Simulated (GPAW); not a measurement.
# A resonance of the Zn K edge of ZnO (zincite, P6_3mc) against bond length

The cell was scaled uniformly, with the atoms at fixed fractional places, and the Zn K spectrum of atom 1 (4 O at 1.97 Å (tetrahedral, site symmetry 3m) at V × 1) was computed each time (GPAW, revPBE, full core hole (charged cell), 12-atom cell with 5.6 Å between holes, 5×5×5 k points, dipole transitions, Gaussian full width 1.67 eV up to 4 eV, rising linearly to 3.5 eV at 25 eV). One of the maxima over 12 eV that can be followed through the series is drawn at random; its energy counts from each run's own zero, the lowest empty level, and is refined by a parabola through three grid points.

| volume | nearest distance R (Å) | maximum (eV) |
| --- | --- | --- |
| V × 0.94 | 1.933 | 22.07 |
| V × 0.97 | 1.953 | 21.73 |
| V × 1 | 1.973 | 21.40 |
| V × 1.03 | 1.993 | ? |
| V × 1.06 | 2.012 | 20.77 |

**Question.** A scattering resonance should follow E = a + b/R². Fit this to the given rows and predict the maximum at V × 1.03.

With x = 1/R²: 0.26763, 0.26218, 0.25689 and 0.24703 Å⁻², mean 0.25843; the mean of E is 21.492 eV. Σ(x − x̄)(E − Ē) = 0.01458 and Σ(x − x̄)² = 0.000231, so b = 63.1 eV Å² and a = 21.492 − 63.1 × 0.25843 = 5.18 eV. The line passes the given rows within 0.00 eV. At R = 1.993 Å, x = 0.25176 and E = 21.07 eV. The run gives 21.08 eV: the interpolation misses by -0.01 eV, against a total move of 1.30 eV over the series. The offset a shouldn't be read as the rule's energy origin: the zero itself moves with volume. Over so small a range of R any smooth trend fits this form. The script folds with a Gaussian, whereas the core hole's own line is a Lorentzian, so the onset is too steep and the first peak too high. The holes are only 5.6 Å apart, so the shape is probably not converged with cell size; no larger cell was run here.

Wall times in the study that this comes from, which may hold more runs than are used here (GPAW, revPBE, ZnO, cutoff 500 eV), all on 4 MPI ranks of Arm Neoverse V2, shared host:

| run | atoms | k-mesh | spectrum's k-mesh | empty bands | core hole | wall time |
| --- | --- | --- | --- | --- | --- | --- |
| SCF | 4 | 9×9×5 | – | – | – | 17 s |
| core-level spectrum | 12 | 4×4×4 | 5×5×5 | 88 | FCH | 3.3 min |
| core-level spectrum | 12 | 4×4×4 | 5×5×5 | 83 | FCH | 3.1 min |
| core-level spectrum | 12 | 4×4×4 | 5×5×5 | 85 | FCH | 3.2 min |
| core-level spectrum | 12 | 4×4×4 | 5×5×5 | 90 | FCH | 3.4 min |
| core-level spectrum | 12 | 4×4×4 | 5×5×5 | 93 | FCH | 3.9 min |

[Hosts, paths, dates, database ids (printed as entryN), source tags and the programs' standing remarks are cut or masked in the printed files.]

[Lists of maxima count a maximum above −3 eV only where it reaches 4 % of the highest in the window and stands out from its surroundings by 2 % of it (1.5 % where it reaches 55 %); shoulders and weaker maxima are passed over, and of the rest the first, up to two pre-edge ones and the few strongest are named.]
